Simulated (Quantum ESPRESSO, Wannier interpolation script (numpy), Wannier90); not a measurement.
# MnRh: anisotropy of the anomalous Hall effect, part 2 of 2

Aim: see how the Hall vector of MnRh follows the direction of the moments.

Quantum ESPRESSO and Wannier90; PBE, plane waves, spinors with spin–orbit coupling; Wannier interpolation.

So far. Step 2 (Self-consistent run, Quantum ESPRESSO): The run ends ferromagnetic, in the typed pattern. Step 7 (SCF on spinors, Quantum ESPRESSO): The run ends ferromagnetic, in the typed pattern.

### 8. Wannier90

Level of this step: PBE plane-wave DFT on spinors with spin-orbit coupling, PseudoDojo norm-conserving fully relativistic potentials; Wannier functions (Wannier90).

Wannier90 is run for this member, with no localisation steps.

Contents of w.win:

```
num_wann = 36
num_bands = 74
exclude_bands = 1-16
dis_win_max = 64.64
dis_froz_max = 21.39
dis_num_iter = 100
dis_conv_tol = 1e-7
dis_mix_ratio = 0.8
num_iter = 0
conv_tol = 1e-6
conv_window = 4
num_print_cycles = 50
guiding_centres = true
spinors = true
spn_formatted = true
write_u_matrices = true
begin projections
f=0.000000,0.000000,0.000000:s;p;d
f=0.500000,0.500000,0.500000:s;p;d
end projections
begin unit_cell_cart
ang
 3.04400000 0.00000000 0.00000000
 0.00000000 3.04400000 0.00000000
 0.00000000 0.00000000 3.04400000
end unit_cell_cart
begin atoms_frac
Mn 0.00000000 0.00000000 0.00000000
Rh 0.50000000 0.50000000 0.50000000
end atoms_frac
mp_grid = 5 5 5
begin kpoints
 0.0000000000 0.0000000000 0.0000000000
 0.0000000000 0.0000000000 0.2000000000
 0.0000000000 0.0000000000 0.4000000000
 ... (the rest of the uniform mesh)
end kpoints
```

Command:

```console
$ OMP_NUM_THREADS=1 mpirun -n 8 wannier90.x w > wannier90.out
```

Output:

```text
[excerpt: banners, tables of k-points and intermediate centres left out]
                                    SYSTEM
                                    ------
                              Lattice Vectors (Ang)
                    a_1     3.044000   0.000000   0.000000
                    a_2     0.000000   3.044000   0.000000
                    a_3     0.000000   0.000000   3.044000
                   Unit Cell Volume:      28.20551  (Ang^3)
                        Reciprocal-Space Vectors (Ang^-1)
                    b_1     2.064121   0.000000   0.000000
[...]
 All done: wannier90 exiting
```

Read from the output:

| Property | Result |
| --- | --- |
| gauge-invariant spread | 24.24 Å² |
| diagonal spread | 1.86e-5 Å² |
| off-diagonal spread | 18.39 Å² |
| total spread | 42.63 Å² |

### 9. Sums over the zone

The same sums are made on Wannier90's model.

Contents of berry.in:

```
seed = w
model = wannier90
reduce_mesh = true
fermi_energy = 18.39060
temperature = 300
threads = 8
electrons = 16
moments = 2.033 2.033 2.033  0.268 0.268 0.268
meshes = 30 30 30  70 70 70  105 105 105
outer_window = 10.47 64.64
frozen_window = 10.47 21.39
l_leaves_out = 2 5  # p shells of the metals
broadening = 0.05
plane = -0.0 -0.5 -0.5  0 1 0  0 0 1
plane_points = 61
node_window = 0.2
node_mesh = 14
```

Command:

```console
$ python berry.py berry.in
```

Output:

```text
Wannier interpolation of Berry-phase quantities

 bands 74, functions 36, k-points 125 (5 5 5), neighbours 6
 states in the outer window: 68 to 73; frozen: 20 to 23
 subspace: Omega_I = 24.2379 A^2 [...]; least singular value of the projections 1.69e-01; [...]; share on the trial orbitals 0.9896
 total spread 42.6266 A^2
   n      centre (A)                     spread (A^2)
   1    0.0000    0.0000    0.0000     1.7215
   2    0.0000    0.0000    0.0000     1.7498
   3    0.0000    0.0000    0.0000     1.6877
   4    0.0000    0.0000    0.0000     1.7275
   5    0.0000    0.0000    0.0000     1.6877
   6    0.0000    0.0000    0.0000     1.7275
[...]
sums are averaged over 12 operations of the point group (6 with time reversal)
 Fermi level of the model for 16 electrons at 300 K: 18.4538 eV (+63 meV from the typed one)
 model ready after 11 s

 anomalous Hall conductivity at the Fermi level (S/cm)
   mesh            T = 0: yz          zx          xy    |  T: yz          zx          xy       seconds   points summed
   30   30   30       -413.5      -413.5      -413.5  |      -383.7      -383.7      -383.7      11.1     27000
   70   70   70       -249.3      -249.3      -249.3  |      -324.2      -324.2      -324.2      14.0     36000
  105  105  105       -309.9      -309.9      -309.9  |      -348.0      -348.0      -348.0      41.5    111375
 mesh 30 30 30: spin Hall z:xy x:yz y:zx     519.2     519.2     519.2; orbital    1962.9    1962.9    1962.9; Nernst  -0.242  -0.242  -0.242
 mesh 70 70 70: spin Hall z:xy x:yz y:zx     485.7     485.7     485.7; orbital    1948.9    1948.9    1948.9; Nernst   0.214   0.214   0.214
 mesh 105 105 105: spin Hall z:xy x:yz y:zx     481.5     481.5     481.5; orbital    1954.9    1954.9    1954.9; Nernst   0.241   0.241   0.241
 largest part removed by the averaging on the shifted mesh 30 30 30 (noise of model and mesh): ahc 72, shc 153, ohc 59

 at the Fermi level, T = 300 K: states below 16.000, density of states 1.592 /eV a cell
 anomalous Nernst conductivity yz zx xy (A/(m K)):     0.241     0.241     0.241
 plasma energies xx yy zz (eV):    5.628    5.628    5.628
 spin moment of the model (muB):    2.373    2.373    2.373
 orbital moment about the atoms (muB):   0.0209   0.0209   0.0209
 spin Hall conductivity ((hbar/e) S/cm); rows current, columns field
   x         0.0      -85.0       85.0
            39.5      -18.9      481.5
           -39.5     -481.5       18.9
   y        18.9      -39.5     -481.5
            85.0        0.0      -85.0
           481.5       39.5      -18.9
   z       -18.9      481.5       39.5
          -481.5       18.9      -39.5
           -85.0       85.0        0.0
 orbital (atom-centred) Hall conductivity ((hbar/e) S/cm); rows current, columns field
   x         0.0      -29.9       29.9
           -44.0       -4.2     1954.9
            44.0    -1954.9        4.2
   y         4.2       44.0    -1954.9
            29.9        0.0      -29.9
          1954.9      -44.0       -4.2
   z        -4.2     1954.9      -44.0
         -1954.9        4.2       44.0
           -29.9       29.9        0.0
[...]
curvature map on 61 x 61 points: largest |Omega| x y z (A^2)       42.9     5076.7     5076.7

 touching points of neighbouring bands within 0.2 eV: 17 found (22 s; the search isn't exhaustive)
    k (fractional)              lower band  E-EF (eV)  Chern number
   0.0272   0.0257   0.0257       15       0.195 line or unresolved
  -0.1638  -0.3718  -0.1638       16      -0.166 line or unresolved
  -0.1638  -0.1638  -0.3718       16      -0.166 line or unresolved
  -0.3718  -0.1638  -0.1638       16      -0.166 line or unresolved
   0.3714  -0.1642  -0.1642       16      -0.166 line or unresolved
  -0.1642  -0.1642   0.3714       16      -0.166 line or unresolved
  -0.1642   0.3714  -0.1642       16      -0.166 line or unresolved
  -0.3714   0.1642   0.1642       16      -0.166 line or unresolved
   0.1642   0.1642  -0.3714       16      -0.166 line or unresolved
   0.1642  -0.3714   0.1642       16      -0.166 line or unresolved
  -0.0272  -0.0257  -0.0257       15       0.195 line or unresolved
  -0.0033   0.4682  -0.2794       16       0.182 line or unresolved
   0.4682  -0.0033  -0.2794       16       0.182 line or unresolved
  -0.2794  -0.0033   0.4682       16       0.182 line or unresolved
  -0.2794   0.4682  -0.0033       16       0.182 line or unresolved
   0.4682  -0.2794  -0.0033       16       0.182 line or unresolved
  -0.0033  -0.2794   0.4682       16       0.182 line or unresolved

 done after 108 s
```

The job ended after 1.8 min (8 threads; peak memory 0.61 GiB; 10 min of CPU time).

The model could not be held against a path, so its sums are not taken as properties.

This step gave:

```yaml
least_singular_value_of_the_projections: 0.1695
```

### 10. What came out

```yaml
comparison: none obtained
```

Fewer than two runs gave values that stand (spin along (0.00, 0.00, 1.00): the model could not be checked on a path and spin along (0.58, 0.58, 0.58): the model could not be checked on a path), so the series gives no comparison.

[Logs and program files are shortened in this print: banners, set-up blocks, solver, clock and traceback lines can be left out without a mark of their own.]

[Logs are printed without paths, hosts, clocks, repeated set-up lines and the standing remarks that a program may print on its own settings, such as how far it seeks lower states.]

[Hosts, paths, dates, database ids (printed as entryN), source tags and the programs' standing remarks are cut or masked in the printed files.]

[Where a cell is said to come from a database of computed structures, the database is the Materials Project.]

[Lattice constants of own cells that a recipe calls measured were typed without a cited source.]

[This study's Quantum ESPRESSO runs used version 7.5.]
